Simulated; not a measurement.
## Band extrema and thermoelectric coefficients of BAs

Aim: where do the bands of BAs have their extrema, how heavy are electrons and holes, and what Seebeck coefficient follows?

Program: an electronic-structure code. Level of theory: DFT LDA, scalar-relativistic, plane waves, norm-conserving pseudopotentials. Results are calculated unless marked as measured.

**Measured values to reproduce.**

“Basic Physical Properties of Cubic Boron Arsenide” (2019, arxiv:1911.11281) reports for BAs, zinc blende, by UV-visible absorption (single crystal grown by chemical vapor transport, 300 K): band gap (indirect optical gap from absorption edge) 1.82 eV [room-temperature optical absorption edge, not a zero-temperature fundamental gap].

## Step 1: The starting structure

It takes space group F-43m (No. 216, cubic). Conventional cell: a = 4.777 Å, b = 4.777 Å, c = 4.777 Å, α = 90.00°, β = 90.00°, γ = 90.00°. B has 4 As at 2.07 Å nearest. Nearest to As lie 4 B at 2.07 Å. Farther neighbours are not listed.

## Step 2: A first look on a coarse mesh

A coarse mesh with broad smearing shows cheaply whether there is a gap and how far the cell is from rest. The later settings follow from it.

File input.yaml:

```yaml
crystal:
  lattice:
    - [0.0, 2.3885, 2.3885]
    - [2.3885, 0.0, 2.3885]
    - [2.3885, 2.3885, 0.0]
  atoms:
    - { symbol: B, position: [0.0, 0.0, 0.0] }
    - { symbol: As, position: [0.75, 0.75, 0.75] }
kpoints:
  mp_grid: { grid: [6, 6, 6] }
hamiltonian:
  xc: lda
  pseudopotentials: { kind: nc }
scf:
  occupations: { method: gaussian, width: 0.05 }
output:
  forces: true
  stress: true
  eigenvalues: true
```

Run with:

```console
$ dft run input.yaml --threads 4 --pin off --max-ram 9216MiB --backend cpu --events-out ev --progress --plain --runs-dir out
```

The program printed:

```text
Engine: dft, aarch64-unknown-linux-gnu
Pseudopotentials: kind: nc
Pseudopotential: B, nc, valence charge 3, recommended cutoff 1034.032677 eV (normal), B.nc.paw (PseudoDojo's, or run here from an input of PseudoDojo's)
Pseudopotential: As, nc, valence charge 15, recommended cutoff 1088.45545 eV (normal), As.nc.paw (PseudoDojo's, or run here from an input of PseudoDojo's)
Functional definition: SPW92
  exchange = slater_x
  correlation = pw_c
Crystal: 2 atoms, lattice volume = 27.252 Å³
Basis set: ecut = 1088.45545 eV, 2229 PW (Γ)
Bands: 13, of which v1, the nominal top of the filled ones, is band 9 counted from 1 (8 counted from 0)
Symmetry: 24 space group operations
Space group: F-43m (ITA 216), of the structure as read, at distance tolerance 3.0e-5 Å
k-points: 16 of 216 (time reversal used)
Non-local potential: B, projectors of the file, l = 0: 2, l = 1: 2
Non-local potential: As, projectors of the file, l = 0: 2, l = 1: 2, l = 2: 2
Initial density: superposition of atomic densities (chi_scale 0.1, normalization cell, long waves kept (reshape's long-wave potential 0.00 eV rms))
Initial wavefunctions: pseudopotential atomic-orbital guess
Functional: x = slater, c = lda
SCF iter   1: F=—  HF=-2964.998799 eV  |F-HF|=—  |Δ(HF+E_count)|=         —  Δρ=7.95e-2  dr2=2.26e0  ethr=3.10e-3  ⟨swp⟩=6.1  Hψ=1309  notcnv=0
preconditioner: auto → none  [insulator: Δε(μ)=1.865 eV  Ē_g=12.413 eV  σ=0.050 eV  W_gap=1.00  n_scr=8 (ndim 8)  ℏωp=20.1 eV  f_vac=0.000  D(μ)=0.00/eV (n_scr^D=0)  ε∞_Penn≈3.6]
SCF iter   2: F=—  HF=-2964.304141 eV  |F-HF|=—  |Δ(HF+E_count)|=   6.95e-1  Δρ=2.64e-2  dr2=1.68e-1  ethr=3.10e-3  ⟨swp⟩=3.1  Hψ=510  notcnv=0
SCF iter   3: F=—  HF=-2964.259079 eV  |F-HF|=—  |Δ(HF+E_count)|=   4.51e-2  Δρ=1.11e-2  dr2=2.12e-2  ethr=9.36e-4  ⟨swp⟩=2.9  Hψ=350  notcnv=0
SCF iter   4: F=—  HF=-2964.254289 eV  |F-HF|=—  |Δ(HF+E_count)|=   4.79e-3  Δρ=3.02e-3  dr2=1.56e-3  ethr=1.18e-4  ⟨swp⟩=1.1  Hψ=234  notcnv=0
SCF iter   5: F=—  HF=-2964.254002 eV  |F-HF|=—  |Δ(HF+E_count)|=   2.87e-4  Δρ=3.41e-4  dr2=1.55e-5  ethr=8.65e-6  ⟨swp⟩=2.1  Hψ=251  notcnv=0
SCF iter   6: F=—  HF=-2964.253993 eV  |F-HF|=—  |Δ(HF+E_count)|=   8.61e-6  Δρ=4.47e-5  dr2=3.26e-7  ethr=8.60e-8  ⟨swp⟩=2.0  Hψ=310  notcnv=0
SCF iter   7: F=-2964.253993 eV  HF=-2964.253993 eV  |F-HF|=4.24e-9  |Δ(HF+E_count)|=   5.78e-8  Δρ=7.21e-6  dr2=8.65e-9  ethr=5.56e-10  ⟨swp⟩=6.9  Hψ=1061  notcnv=0
SCF 1 converged in 7 iterations: F = -2964.253993 eV  dr2 = 8.65e-9
SCF converged after 7 iterations
Free energy (F): -2964.253993 eV
Harris-Foulkes:  -2964.253993 eV  (|F-HF|=4.24e-9)
Internal energy: -2964.253993 eV  (E = F + TS)
E sigma→0 (E₀):  -2964.253993 eV
Fermi energy:    11.684543 eV
--- Per-component energies (eV) ---
  E_band       = -212.753710
  E_kinetic    = 2126.721321
  E_local      = -2141.389868  (includes V_loc(G=0)·N_el)
  E_nonlocal   = -1384.232184
  E_hartree    = 830.456955
  E_xc         = -670.035220
  E_vxc        = -474.766291  (∫ρ·V_xc dr)
  E_ewald      = -1725.774997
  E_smearing   = -0.000000  (= −TS)
  E_closure    = 0.000000  (closes the sum)
  Σ components = -2964.253993   (vs F -2964.253993, Δ=0.00e0)
--- Forces (eV/Å), atoms counted from 1 ---
  atom   1  B     -0.00000000    -0.00000000    -0.00000000
  atom   2  As     0.00000000    -0.00000000     0.00000000
  max |Σ_I F_I| component: 2.59e-16 eV/Å
--- Stress (GPa, compression-positive) ---
       -3.895463       0.000000      -0.000000
       -0.000000      -3.895463       0.000000
       -0.000000       0.000000      -3.895463
  P = ⅓ Tr σ = -3.8955 GPa (-38.955 kbar)
--- Band table (eV; the first three rows and the last of 16) ---
  k-point 0: bands = [... 5 lower, -4.3283, 11.0659, 11.0659, 11.0659, 14.3279, 14.3279, 14.3279, 15.7163]
  k-point 1: bands = [... 5 lower, -3.8776, 8.1190, 10.3867, 10.3867, 14.3342, 15.2116, 15.2116, 17.6716]
  k-point 2: bands = [... 5 lower, -2.6197, 4.3502, 9.5558, 9.5558, 13.9096, 15.8824, 15.8824, 19.6410]
  k-point 15: bands = [... 5 lower, -0.0982, 2.9882, 5.9136, 6.1046, 14.8348, 14.9759, 19.6960, 19.8633]
```

It took 1.1 s on 4 threads of Arm Neoverse V1, shared host; peak memory 0.28 GiB; 2.5 s of CPU time.

Reading the cycles: dr2 is the Hartree energy of the density residual (eV), the measure of convergence; HF is the Harris–Foulkes estimate of the energy, which meets the free energy F at convergence.

A gap read on the k-mesh alone can miss the band edges.

Numbers from this step:

```
free energy                         : -2964.2540 eV
pressure                            : -3.895 GPa
energy per atom                     : -1482.1270 eV
volume per atom                     : 13.63 Å³/atom
VBM k                               : 0, 0, 0
CBM k                               : 0, 0.3333, 0.3333
gap on the ground-state mesh        : 1.239 eV
direct gap on the ground-state mesh : 3.262 eV
```

The cell starts stretched (-3.9 GPa), and the mesh shows a gap of 1.24 eV.

## Step 3: The cell as tabulated

The cell keeps its given size, so that the results do not carry the functional's error in volume. Symmetry or small forces leave the ions in place.

input.yaml, the sections that differ from step 2:

```yaml
kpoints:
  mp_grid: { grid: [10, 10, 10] }
scf:
  occupations: { method: gaussian, width: 0.02 }
output:
  forces: true
  stress: true
  eigenvalues: true
  populations: true
# crystal, hamiltonian: as in step 2
```

The program printed:

```text
[...]
Crystal: 2 atoms, lattice volume = 27.252 Å³
Basis set: ecut = 1088.45545 eV, 2229 PW (Γ)
Bands: 13, of which v1, the nominal top of the filled ones, is band 9 counted from 1 (8 counted from 0)
Symmetry: 24 space group operations
[...]
k-points: 47 of 1000 (time reversal used)
[...]
SCF iter   1: F=—  HF=-2965.011565 eV  |F-HF|=—  |Δ(HF+E_count)|=         —  Δρ=7.92e-2  dr2=2.25e0  ethr=3.10e-3  ⟨swp⟩=6.0  Hψ=3837  notcnv=0
[...]
SCF iter   7: F=-2964.272737 eV  HF=-2964.272737 eV  |F-HF|=6.11e-9  |Δ(HF+E_count)|=   8.98e-8  Δρ=9.10e-6  dr2=1.27e-8  ethr=5.56e-10  ⟨swp⟩=6.7  Hψ=3072  notcnv=0
SCF 1 converged in 7 iterations: F = -2964.272737 eV  dr2 = 1.27e-8
SCF converged after 7 iterations
Free energy (F): -2964.272737 eV
[...]
Internal energy: -2964.272737 eV  (E = F + TS)
E sigma→0 (E₀):  -2964.272737 eV
Fermi energy:    11.629928 eV
[...]
--- Stress (GPa, compression-positive) ---
       -3.929637      -0.000000      -0.000000
        0.000000      -3.929637       0.000000
        0.000000       0.000000      -3.929637
  P = ⅓ Tr σ = -3.9296 GPa (-39.296 kbar)
--- Band table (eV; the first three rows and the last of 47) ---
  k-point 0: bands = [... 5 lower, -4.3321, 11.0599, 11.0599, 11.0599, 14.3245, 14.3245, 14.3245, 15.7104]
  k-point 1: bands = [... 5 lower, -4.1687, 9.6714, 10.7596, 10.7596, 14.4526, 14.7201, 14.7201, 16.5910]
  k-point 2: bands = [... 5 lower, -3.6868, 7.3143, 10.1874, 10.1874, 14.2395, 15.4352, 15.4352, 18.1864]
  k-point 46: bands = [... 5 lower, -0.0772, 3.0735, 5.6993, 5.9504, 15.5694, 15.8461, 18.8758, 18.9104]
--- Löwdin populations: 2 sites ---
  site symbol       q [e]
     0      B      3.6216
     1     As     14.3424
  spilling = 0.001997 (of n_electrons = 18.000000)
```

The job ended after 1.8 s (4 threads; peak memory 0.36 GiB).

Numbers from this step:

```yaml
free_energy: -2964.2727 eV
pressure: -3.930 GPa
energy_per_atom: -1482.1364 eV
cbm_k: 0, 0.4, 0.4
gap_on_the_ground_state_mesh: 1.140 eV
direct_gap_on_the_ground_state_mesh: 3.265 eV
```

For the gap on the ground-state mesh, step 2 gave 1.24 eV; this run, with k-mesh 10×10×10 and smearing width 0.02 eV, gives 1.14 eV.

## Step 4: Bands over the whole zone

A mesh of 18×18×18 points at fixed density shows where the extrema lie and feeds the interpolation.

input.yaml, the sections that differ from step 3:

```yaml
kpoints:
  mp_grid: { grid: [10, 10, 10] }
  band_path:
    path:
      - [[0.0, 0.0, 0.0], [-0.5, -0.5, 0.0], [-0.375, -0.375, 0.25]]
      - [[-0.375, 0.0, 0.375], [0.0, 0.0, 0.0], [0.0, 0.0, 0.5], [-0.5, -0.25, 0.25], [-0.5, -0.5, 0.0]]
    npoints: 8
scf:
  occupations: { method: gaussian, width: 0.01 }
  n_extra_bands: 8
output:
  eigenvalues: true
  boltztrap: { nscf_kmesh: [18, 18, 18] }
checkpoint:
  read: start.run
  write: ck
  compress: false
  write_wavefunctions: false
  write_every: 100000
# crystal, hamiltonian: as in step 3
```

The program printed:

```text
[...]
Crystal: 2 atoms, lattice volume = 27.252 Å³
Basis set: ecut = 1088.45545 eV, 2229 PW (Γ)
Bands: 17, of which v1, the nominal top of the filled ones, is band 9 counted from 1 (8 counted from 0)
Symmetry: 24 space group operations
[...]
k-points: 47 of 1000 (time reversal used)
[...]
Stability of the state it starts from, as read at its close in the unpolarized treatment: not read negative (Ritz values of 1 − χ₀K, real part plus size of imaginary part, from 0.92 to 1.2, by its mixing steps under the symmetry group of the SCF that read it)
[...]
iter 1 solved again at ethr=9.48e-8 eV; its pass at ethr=3.10e-3 eV (dr2=1.71e-5 eV) is discarded
[...]
SCF iter   2: F=-2964.272737 eV  HF=-2964.272737 eV  |F-HF|=6.13e-10  |Δ(HF+E_count)|=   1.08e-8  Δρ=3.66e-6  dr2=1.71e-9  ethr=6.76e-11  ⟨swp⟩=4.7  Hψ=2884  notcnv=0
SCF 1 converged in 2 iterations: F = -2964.272737 eV  dr2 = 1.71e-9
NSCF: frozen V_eff on 50 k-points
[...]
SCF converged after 2 iterations
Free energy (F): -2964.272737 eV
[...]
Internal energy: -2964.272737 eV  (E = F + TS)
E sigma→0 (E₀):  -2964.272737 eV
Fermi energy:    11.630049 eV
[...]
--- Band table (eV; the first three rows and the last of 47) ---
  k-point 0: bands = [... 5 lower, -4.3321, 11.0599, 11.0599, 11.0599, 14.3245, 14.3245, 14.3245, 15.7104, ... 4 higher]
  k-point 1: bands = [... 5 lower, -4.1686, 9.6714, 10.7596, 10.7596, 14.4526, 14.7201, 14.7201, 16.5911, ... 4 higher]
  k-point 2: bands = [... 5 lower, -3.6868, 7.3144, 10.1874, 10.1874, 14.2395, 15.4353, 15.4353, 18.1864, ... 4 higher]
  k-point 46: bands = [... 5 lower, -0.0772, 3.0735, 5.6993, 5.9504, 15.5694, 15.8461, 18.8758, 18.9104, ... 4 higher]
```

It took 7.1 s on 4 threads; peak memory 0.41 GiB.

Electronic bands along the path, in eV, zero at the Fermi level of the run; v1 is the highest filled band, c1 the lowest empty one:

| point | v3 | v2 | v1 | c1 | c2 | c3 | c4 |
| --- | --- | --- | --- | --- | --- | --- | --- |
| Γ | -0.57 | -0.57 | -0.57 | 2.69 | 2.69 | 2.69 | 4.08 |
| halfway | -4.64 | -3.27 | -3.27 | 1.05 | 3.92 | 6.78 | 6.78 |
| X | -8.98 | -4.64 | -4.64 | 0.78 | 0.88 | 10.68 | 10.68 |
| halfway | -8.87 | -5.48 | -4.49 | 0.98 | 2.19 | 10.04 | 10.12 |
| U | -8.60 | -6.53 | -4.04 | 1.44 | 4.92 | 8.60 | 9.10 |
| jump to K | -8.60 | -6.53 | -4.04 | 1.44 | 4.92 | 8.60 | 9.10 |
| halfway | -5.68 | -4.34 | -1.70 | 3.38 | 4.32 | 5.18 | 6.36 |
| Γ | -0.57 | -0.57 | -0.57 | 2.69 | 2.69 | 2.69 | 4.08 |
| halfway | -5.49 | -1.71 | -1.71 | 2.47 | 4.07 | 4.07 | 7.25 |
| L | -9.31 | -2.38 | -2.38 | 2.11 | 4.21 | 4.21 | 8.18 |
| halfway | -8.80 | -5.11 | -3.64 | 3.36 | 4.18 | 6.84 | 8.40 |
| W | -8.49 | -6.06 | -5.77 | 4.64 | 5.29 | 6.15 | 6.49 |
| halfway | -8.77 | -5.38 | -5.27 | 2.32 | 2.35 | 9.07 | 9.31 |
| X | -8.98 | -4.64 | -4.64 | 0.78 | 0.88 | 10.68 | 10.68 |

The electronic bands as a text plot (rows in eV, shown from -8.6 to 4.1 only):

```
    3.8 |+    ++                 ++++ ++   ++       ++ ++   +
    3.3 | +                   ++++++++   ++          ++
    2.8 |+      ++      +   ++       +++++++        +
    2.2 | +++          +                    ++++++++         +
    1.7 |    +    +        +                                  +
    1.2 |     ++   ++ +++++                                    ++
    0.7 |       +++++++                                         +
    0.1 |
   -0.4 |*                           ***
   -0.9 | *                      *****  ***
   -1.5 |                       *    *  *  **
   -2.0 |  **                      **        ***
   -2.5 |    *                **         **     *****
   -3.0 |    ***            **   ****                *
   -3.6 |                  *                        * *
   -4.1 |       ***      **     ***        *         * *
   -4.6 |     **   ******                               *      **
   -5.1 |             *       **                      *  *   **
   -5.7 |              **       *           *          *  ***
   -6.2 |       **       *  **                          ****
   -6.7 |                 **  **             **
   -7.3 |         *
   -7.8 |                   **
   -8.3 |          **      *                   *        ****
         Γ           X  U|K            Γ         L        W     X
```

The path shows an indirect gap of 1.15 eV (valence top at Γ, conduction bottom between Γ and X). The least direct gap is 3.26 eV.

## Step 5: Locating the extrema

An extremum need not lie on a mesh point. Small steps around each candidate give slope and curvature, and a Newton step moves towards the true extremum.

input.yaml, the sections that differ from step 4:

```yaml
kpoints:
  mp_grid: { grid: [10, 10, 10] }
output:
  eigenvalues: true
  eigenstates:
    kpoints:
      - [0.0, 0.388888889, 0.388888889]
      - [0.0, 0.41294515, 0.41294515]
      - [0.024056261, 0.388888889, 0.41294515]
      - [0.024056261, 0.41294515, 0.388888889]
      - [0.017010345, 0.405899234, 0.42290958]
      - [-0.017010345, 0.405899234, 0.388888889]
      - [0.017010345, 0.42290958, 0.405899234]
      - [-0.017010345, 0.388888889, 0.405899234]
      - [0.034020691, 0.405899234, 0.405899234]
      - [0.0, 0.371878543, 0.405899234]
      - [0.0, 0.364832628, 0.364832628]
      - [-0.024056261, 0.388888889, 0.364832628]
      - [-0.024056261, 0.364832628, 0.388888889]
      - [-0.017010345, 0.371878543, 0.354868198]
      - [0.017010345, 0.371878543, 0.388888889]
      - [-0.017010345, 0.354868198, 0.371878543]
      - [0.017010345, 0.388888889, 0.371878543]
      - [-0.034020691, 0.371878543, 0.371878543]
      - [0.0, 0.405899234, 0.371878543]
# crystal, hamiltonian, scf, checkpoint: as in step 4
```

The program printed:

```text
[...]
Crystal: 2 atoms, lattice volume = 27.252 Å³
Basis set: ecut = 1088.45545 eV, 2229 PW (Γ)
Bands: 17, of which v1, the nominal top of the filled ones, is band 9 counted from 1 (8 counted from 0)
Symmetry: 24 space group operations
[...]
k-points: 47 of 1000 (time reversal used)
[...]
SCF iter   2: F=-2964.272737 eV  HF=-2964.272737 eV  |F-HF|=6.13e-10  |Δ(HF+E_count)|=   1.08e-8  Δρ=3.66e-6  dr2=1.71e-9  ethr=6.76e-11  ⟨swp⟩=4.7  Hψ=2884  notcnv=0
SCF 1 converged in 2 iterations: F = -2964.272737 eV  dr2 = 1.71e-9
[...]
SCF converged after 2 iterations
Free energy (F): -2964.272737 eV
[...]
Internal energy: -2964.272737 eV  (E = F + TS)
E sigma→0 (E₀):  -2964.272737 eV
Fermi energy:    11.630049 eV
[...]
--- Band table (eV; the first three rows and the last of 47) ---
  k-point 0: bands = [... 5 lower, -4.3321, 11.0599, 11.0599, 11.0599, 14.3245, 14.3245, 14.3245, 15.7104, ... 4 higher]
  k-point 1: bands = [... 5 lower, -4.1686, 9.6714, 10.7596, 10.7596, 14.4526, 14.7201, 14.7201, 16.5911, ... 4 higher]
  k-point 2: bands = [... 5 lower, -3.6868, 7.3144, 10.1874, 10.1874, 14.2395, 15.4353, 15.4353, 18.1864, ... 4 higher]
  k-point 46: bands = [... 5 lower, -0.0772, 3.0735, 5.6993, 5.9504, 15.5694, 15.8461, 18.8758, 18.9104, ... 4 higher]
```

The job ended after 2.1 s (4 threads; peak memory 0.35 GiB).

## Step 6: Search between mesh points

input.yaml, the sections that differ from step 5:

```yaml
output:
  eigenvalues: true
  eigenstates:
    kpoints:
      - [0.0, 0.399877052, 0.399877052]
      - [0.0, 0.407895806, 0.407895806]
      - [0.008018754, 0.399877052, 0.407895806]
      - [0.008018754, 0.407895806, 0.399877052]
      - [0.005670115, 0.405547167, 0.411217283]
      - [-0.005670115, 0.405547167, 0.399877052]
      - [0.005670115, 0.411217283, 0.405547167]
      - [-0.005670115, 0.399877052, 0.405547167]
      - [0.01134023, 0.405547167, 0.405547167]
      - [0.0, 0.394206937, 0.405547167]
      - [0.0, 0.391858299, 0.391858299]
      - [-0.008018754, 0.399877052, 0.391858299]
      - [-0.008018754, 0.391858299, 0.399877052]
      - [-0.005670115, 0.394206937, 0.388536822]
      - [0.005670115, 0.394206937, 0.399877052]
      - [-0.005670115, 0.388536822, 0.394206937]
      - [0.005670115, 0.399877052, 0.394206937]
      - [-0.01134023, 0.394206937, 0.394206937]
      - [0.0, 0.405547167, 0.394206937]
# crystal, kpoints, hamiltonian, scf, checkpoint: as in step 5
```

The program printed:

```text
[...]
Crystal: 2 atoms, lattice volume = 27.252 Å³
Basis set: ecut = 1088.45545 eV, 2229 PW (Γ)
Bands: 17, of which v1, the nominal top of the filled ones, is band 9 counted from 1 (8 counted from 0)
Symmetry: 24 space group operations
[...]
k-points: 47 of 1000 (time reversal used)
[...]
--- Band table (eV; the first three rows and the last of 47) ---
  k-point 0: bands = [... 5 lower, -4.3321, 11.0599, 11.0599, 11.0599, 14.3245, 14.3245, 14.3245, 15.7104, ... 4 higher]
  k-point 1: bands = [... 5 lower, -4.1686, 9.6714, 10.7596, 10.7596, 14.4526, 14.7201, 14.7201, 16.5911, ... 4 higher]
  k-point 2: bands = [... 5 lower, -3.6868, 7.3144, 10.1874, 10.1874, 14.2395, 15.4353, 15.4353, 18.1864, ... 4 higher]
  k-point 46: bands = [... 5 lower, -0.0772, 3.0735, 5.6993, 5.9504, 15.5694, 15.8461, 18.8758, 18.9104, ... 4 higher]
[key lines of the parts left out:]
SCF converged after 2 iterations
Free energy (F): -2964.272737 eV
Fermi energy:    11.630049 eV
```

It took 2.1 s on 4 threads; peak memory 0.35 GiB; 7.9 s of CPU time.

(Part 1 of 2 ends here.)

[Launcher and loader lines and one remark on files are left out of these logs.]

[Logs are printed without paths, hosts, clocks, repeated set-up lines and the standing remarks that a program may print on its own settings, such as how far it seeks lower states.]

[Hosts, paths, dates, database ids (printed as entryN), source tags and the programs' standing remarks are cut or masked in the printed files.]
